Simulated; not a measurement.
The compound is CsNdS2 (R-3m).

```cif
data_structure
_symmetry_space_group_name_H-M 'P 1'
_symmetry_Int_Tables_number 1
_cell_length_a 8.4741
_cell_length_b 8.4741
_cell_length_c 8.4741
_cell_angle_alpha 28.920
_cell_angle_beta 28.920
_cell_angle_gamma 28.920
_cell_volume 125.86
loop_
_atom_site_label
_atom_site_type_symbol
_atom_site_fract_x
_atom_site_fract_y
_atom_site_fract_z
_atom_site_occupancy
Cs1 Cs 0.00000 0.00000 0.00000 1
Nd2 Nd 0.50000 0.50000 0.50000 1
S3 S 0.77103 0.77103 0.77103 1
S4 S 0.22897 0.22897 0.22897 1
```

The cell and positions are those that the Materials Project relaxed with its own functionals (PBE, PBE+U or r2SCAN), kept fixed. The program's search for lower electronic states was switched off, so nothing shows that the state found is the lowest. Spin-orbit coupling is left out unless a run names it. PAW set soft_2, made with PBE.

A constrained-RPA run (non-magnetic LDA; Nd f + anion p, bands v8 to c5, 4×4×4 mesh, medium accuracy) builds 13 functions on bands 4.5 eV wide, with 15.0 electrons in the window. The bare on-site interaction is 25.6 eV and the bare J 0.69 eV.

What U and J survive the screening?

On the Nd f shell, U = 7.75 eV (30 % of the bare value), U′ = 6.57 eV, J = 0.56 eV.

The parent state is non-magnetic and the interaction static (zero frequency); U depends on the window and the orbitals, so it belongs to this model alone. A window that holds the anion p bands defines a model with explicit ligands; its U belongs to that model and is not the U of DFT+U.

The run (SCF and constrained RPA, LDA, CsNdS2, 4 atoms, k-mesh 6×6×6, cutoff 420 eV, screening k-mesh 4×4×4) took 15 min on 4 threads of Arm Neoverse V1, shared host.

[Paths, hosts, dates, memory and timing lines, banners, echoed tables and standing remarks are left out of the program output.]

[Logs are printed without paths, hosts, clocks, repeated set-up lines and the standing remarks that a program may print on its own settings, such as how far it seeks lower states.]

[Runs of the session that timed out or met a known fault of the program may be left out.]

[Hosts, paths, dates, database ids (printed as entryN), source tags and the programs' standing remarks are cut or masked in the printed files.]
